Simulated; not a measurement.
# Ag_Si in SiO2 (P3_121), charge 0, part 2 of 2

Wanted: the geometry of Ag_Si at charge 0 in SiO2 (P3_121), and the states that it brings. We take a cell of 72 host atoms with 1 Si taken out and 1 Ag put in.

Plane-wave PAW DFT, r2SCAN; relaxation and single points of a defect supercell.

So far: Starting point; Relaxing the atoms, r2SCAN.

### Step 3. Levels and charges at this geometry

Level of this step: plane-wave PAW DFT, r2SCAN; single point of a neutral defect supercell on the structure relaxed with r2SCAN; PAW set soft_1.

The relaxed structure is kept and the sampling changed to a 2×2×2 shifted mesh. This run also reports how far each state near the gap is spread, and the spin density at the nuclei.

The sampling is now a 2×2×2 shifted mesh.

File q0_M1.point/input.yaml:

```yaml
crystal:
  checkpoint: "../q0_M1.relax.run"
  host: checkpoint
basis:
  ecutwfc: 500
  xc_grid: 2
hamiltonian:
  xc: r2scan
  pseudopotentials: { kind: paw, paw: { folder: soft_1 } }
kpoints:
  mp_grid: { grid: [2, 2, 2], shift: [0.5, 0.5, 0.5] }
magnetization:
  spin_polarized: true
  initial_magnetization: 1
  spin_locking: { lock_magnetization: hard }
scf:
  occupations: { method: fermi_dirac, width: 0.01 }
  max_iter: 100
output:
  forces: true
  eigenvalues: true
  charged_corrections:
    epsilon: [2.49, 2.49, 2.52]
    static_epsilon: [4.64, 4.64, 4.86]
    defect_position: [0.265514, 0.265514, 0.5]
  eigenstates: { localisation: true }
  populations: true
  efg: {}
checkpoint:
  read: "../q0_M1.relax.run"
  write: "../q0_M1.point.run"
  compress: false
  write_wavefunctions: false
  write_every: 100000
```

Command:

```
$ dft run input.yaml --threads 4 --pin off --max-ram 15073MiB --backend cpu --events-out ev --progress --plain --runs-dir out
```

Numbers of over 12 decimals in the logs are rounded to 6 here.

The log of the run:

```text
[...]
crystal.checkpoint: the structure is that of <dir>, a `relax` run, at its step 13: its result, under r2scan at a charge of 0 e; 72 atoms read, 0 with a starting moment; crystal.structure_sha256 for this input is
Ag: output.efg is read without spin–orbit coupling, which moves field gradients at and beside such atoms by some per cent and up to a factor of two; PAW files take it under magnetization.noncollinear and magnetization.spin_orbit
[...]
Crystal: 72 atoms, lattice volume = 908.797 Å³
Basis set: ecut = 500 eV, 23025 PW (Γ), exchange–correlation on 144×144×160 points (8 copies of the dense FFT grid, shifted against one another)
Bands: 272, of which v1, the nominal top of the filled ones, is band 200 counted from 1 (199 counted from 0)
Symmetry: 1 space group operations
[...]
k-points: 4 of 8 (time reversal used)
[...]
Stability of the state it starts from, as read at its close in the collinear treatment: not read, because the mixer in use, unlike msr1, does not test its closes by its own steps (another_mixer); its run was given moments
Starting moments: Σ|m| = 1 μB on 72 of 72 sites; this step starts from the density that it was given
[...]
SCF iter   7: F=-49674.261802 eV  HF=-49674.261802 eV  |F-HF|=1.44e-8  |Δ(HF+E_count)|=   4.11e-8  Δρ=1.18e-6 (↑1.06e-6 ↓1.18e-6)  dr2=2.98e-8  dr2_τ=3.78e-10  dr2_m=8.13e-10  M=1.000 μB ∫|m|=1.294 μB  ethr=2.51e-11  ⟨swp⟩=3.6  Hψ=5209  notcnv=0
SCF 1 converged in 7 iterations: F = -49674.261802 eV  dr2 = 2.98e-8
[...]
this state was not tested for a lower state beside it, because the mixer in use, unlike msr1, does not test its closes by its own steps (another_mixer; see scf.mixing.algorithm and scf.lower_state_search)
SCF converged after 7 iterations
Magnetization: 1.0000 μB (200.0000 up, 199.0000 down)
Absolute magnetization: 1.3052 μB (∫|ρ↑−ρ↓|, with the PAW one-centre terms)
[...]
Per-site moments (μB) at R_I (Å): [(-2.057210981159865e-5, 0.666870), (-0.000931073, 0.666302), (-2.316286489118389e-5, 0.664855), [... 69 left out ...]
Free energy (F): -49674.261802 eV
[...]
Internal energy: -49674.261802 eV  (E = F + TS)
E sigma→0 (E₀):  -49674.261802 eV
Fermi energy:    3.086766 (↑ 3.199394, ↓ 3.085574) eV
[...]
--- Forces (eV/Å), atoms counted from 1 ---
  atom   1  Si    -0.00277659    -0.00358261     0.00271380
  atom   2  Si    -0.00192845    -0.00602127    -0.00504538
  [... 1 atom left out ...]
  atom   4  O     -0.00972058    -0.00321199    -0.00030797
  [... 4 atoms left out ...]
  atom   9  O      0.00437192     0.00750472     0.00723805
  atom  10  Ag     0.01158387     0.00473710    -0.01437909
  [... 1 atom left out ...]
  atom  12  Si     0.00012578    -0.00065699     0.00276014
  [... 1 atom left out ...]
  atom  14  O      0.00586935    -0.01305850     0.00148659
  [... 1 atom left out ...]
  atom  16  O     -0.01265576    -0.00372156     0.00286012
  [... 15 atoms left out ...]
  atom  32  O      0.00107449     0.00118100     0.00124927
  [... 5 atoms left out ...]
  atom  38  Si     0.00135119    -0.00240586    -0.00694404
  [... 6 atoms left out ...]
  atom  45  O     -0.00648169     0.00015420     0.00364109
  [... 27 atoms left out ...]
  max |Σ_I F_I| component: 1.68e-3 eV/Å
--- PAW observables at the nuclei: V_zz in 10²¹ V/m², potentials from the cell's mean, atoms counted from 1 ---
  [... 2 lines on atoms farther from the defect left out ...]
  atom   2  Si V_zz =    -1.196586   η = 0.5699   by run symmetry: allowed
            electrostatic potential = -1354.436169 V   contact ρ = 12845.794274 e/Å³   contact ρ_s (e/Å³): all electrons -0.146083, valence -0.141512
  [... 2 lines on atoms farther from the defect left out ...]
  atom   4  O  V_zz =   +15.596151   η = 0.5503   by run symmetry: allowed
[...]
atom   9  O  V_zz =   +13.056761   η = 0.6459   by run symmetry: allowed
[...]
atom  10  Ag V_zz =    -4.091261   η = 0.9195   by run symmetry: allowed
[...]
atom  12  Si V_zz =    -1.203798   η = 0.5641   by run symmetry: allowed
[...]
atom  14  O  V_zz =   +13.026911   η = 0.6500   by run symmetry: allowed
[...]
atom  16  O  V_zz =   +15.590081   η = 0.5512   by run symmetry: allowed
[...]
atom  32  O  V_zz =    +9.289239   η = 0.1387   by run symmetry: allowed
[...]
atom  38  Si V_zz =    +1.953621   η = 0.7274   by run symmetry: allowed
[...]
atom  45  O  V_zz =    +9.297189   η = 0.1393   by run symmetry: allowed
[...]
--- Band table (eV; the first three rows and the last of 8) ---
[...]
[... further k-points left out ...]
--- Löwdin populations: 72 sites ---
  site symbol       q [e]    m [muB]
     0     Si      2.1994    -0.0004
     1     Si      2.2244    -0.0105
  [... 1 atom left out ...]
     3      O      6.6827     0.4034
  [... 4 atoms left out ...]
     8      O      6.7648    -0.0246
     9     Ag     17.4852     0.1828
  [... 1 atom left out ...]
    11     Si      2.2243    -0.0105
  [... 1 atom left out ...]
    13      O      6.7649    -0.0244
  [... 1 atom left out ...]
    15      O      6.6827     0.4045
  [... 15 atoms left out ...]
    31      O      6.7796     0.0048
  [... 5 atoms left out ...]
    37     Si      2.2320     0.0014
  [... 6 atoms left out ...]
    44      O      6.7797     0.0047
  [... 27 atoms left out ...]
  spilling = 0.012993 (of n_electrons = 399.000000)
```

Elapsed: 3.7 min, on 4 threads of Intel Xeon Platinum 8259CL at 2.50GHz (Skylake/Cascade Lake), shared host; peak memory 6.5 GiB.

In the SCF lines HF is the Harris–Foulkes energy and dr2 the Hartree energy of the density residual, in eV; the loop may stop once dr2 is under the threshold and the program's other checks hold. Hψ counts applications of the Hamiltonian.

Under r2SCAN at a 2×2×2 shifted mesh the largest force component on this structure is 0.01 eV/Å.

States next to the filling edge at the first k-point, on the run's own zero (eigenstates.tsv). The participation number counts the atoms that a state is spread over, of 72; bands count from 0.

```tsv
spin	band	energy (eV)	occupation	participation	largest share on	share
down	193	2.105	1.00	38.5	O44	0.06
down	194	2.137	1.00	41.9	O9	0.06
down	195	2.182	1.00	31.3	O16	0.09
down	196	2.204	1.00	16.0	O4	0.16
down	197	2.438	1.00	6.8	O4	0.26
down	198	2.712	1.00	5.3	O9	0.28
down	199	3.453	0.00	4.2	O16	0.30
down	200	4.032	0.00	5.1	Ag10	0.35
down	201	9.501	0.00	44.0	Ag10	0.08
down	202	10.139	0.00	35.8	Ag10	0.10
down	203	10.390	0.00	56.9	O25	0.03
up	194	2.109	1.00	31.3	O36	0.06
up	195	2.126	1.00	33.9	O4	0.06
up	196	2.144	1.00	38.6	O54	0.04
up	197	2.201	1.00	15.3	Ag10	0.16
up	198	2.280	1.00	17.3	O9	0.12
up	199	2.699	1.00	5.2	O9	0.29
up	200	3.697	0.00	4.7	Ag10	0.37
up	201	9.475	0.00	39.6	Ag10	0.10
up	202	10.107	0.00	35.1	Ag10	0.11
up	203	10.386	0.00	57.0	O50	0.03
up	204	10.459	0.00	52.4	O18	0.04
```

Under r2SCAN at the first k-point of a 2×2×2 shifted mesh, the highest filled state is spin down, spread over 5 of 72 atoms, and the lowest empty one, 0.74 eV above it, is spin down, spread over 4 of 72 atoms.

Löwdin populations of the atoms near the centre, and their excess over far atoms of the same element, which can also hold differences between inequivalent host sites (the log counts sites from 0):

```tsv
atom	distance from the centre (Å)	electrons	excess
Ag10	0.56	17.485	-
O4	1.74	6.683	-0.108
O16	1.74	6.683	-0.108
O9	2.08	6.765	-0.026
O14	2.09	6.765	-0.026
Si12	2.99	2.224	0.024
Si2	2.99	2.224	0.024
O32	3.28	6.780	-0.011
```

The largest moments in the atoms' spheres: O16 0.30, O4 0.30, Ag10 0.19, O9 -0.01, O14 -0.01, O17 0.01 μB.

Isotropic hyperfine couplings from the contact spin densities (Fermi contact term with core polarisation, no dipolar part), the largest:

```tsv
atom	isotope	distance from the centre (Å)	contact spin density (e/Å³)	A (MHz)
Ag10	107Ag	0.56	-5.53	149.0
O16	17O	1.74	0.363	-32.6
O4	17O	1.74	0.362	-32.5
Si12	29Si	2.99	-0.147	19.3
Si2	29Si	2.99	-0.146	19.2
O9	17O	2.08	0.0872	-7.8
O14	17O	2.09	0.0869	-7.8
Si30	29Si	3.30	0.0458	-6.0
Si38	29Si	3.29	0.0457	-6.0
O44	17O	4.15	0.0410	-3.7
```

From the caveats of place-levels on the r2SCAN run of this state at a 2×2×2 shifted mesh, each cut to its opening words:

- charge 0 (1 μB): its displacements don't fall off away from the defect: farther atoms stand 0.081 Å off the host's places
- charge 0 (1 μB): flagged: stability check not made

### Step 4. Summary of results

* charge: 0
* total moment: 1.00 μB, locked in the input
* energy gained in the first finished relaxation of this state as set up: 13.51 eV, from the randomly displaced start
* largest displacement from the ideal sites: 0.75 Å
* neighbours of Ag10: O 1.92, O 1.92, O 2.05, O 2.05, Si 3.17, Si 3.17 Å
* move of Ag10 off its site: 0.56 Å
* highest filled state at the first k-point: spin down, spread over 5 of 72 atoms
* lowest empty state at the first k-point: 0.74 eV above it, spin down, spread over 4 of 72 atoms
* largest moment in an atom's sphere: 0.30 μB on O16; 1 other comes within a tenth of that
* largest contact hyperfine coupling: 149 MHz (107Ag, Ag10)

What this shows: At charge 0 the cell relaxes by 13.51 eV from its start (a figure that depends in part on that start) in its first finished relaxation; after the last one (r2SCAN) atoms stand up to 0.75 Å from the ideal sites; at the first k-point the highest filled state is spread over 5 of 72 atoms and the lowest empty one lies 0.74 eV above it. place-levels (r2SCAN) holds charge 0 at 1 μB (lowest) and 3 μB (0.30 eV over the lowest), and puts (+1/0) at 0.04 eV and (0/−1) at 1.73 eV above the valence top, with a gap of 6.60 eV. The energy fell by 13.514 eV from the randomly displaced start; against the sites as typed, O14 ends farthest off, by 0.75 Å, once the mean shift is taken out. What this leaves open: r2SCAN makes the gap too small and tends to spread out bound carriers; spin–orbit coupling, which can matter with heavy atoms, is left out.

[Logs are printed without paths, hosts, clocks, repeated set-up lines and the standing remarks that a program may print on its own settings, such as how far it seeks lower states.]

[Hosts, paths, dates, database ids (printed as entryN), source tags and the programs' standing remarks are cut or masked in the printed files.]

[A defect's name tells the site on which it was built; relaxed atoms can leave that site.]

[For some hosts the program warned that the k-mesh of the response run may be too coarse for force constants and the static dielectric constant; such warnings are not shown here.]
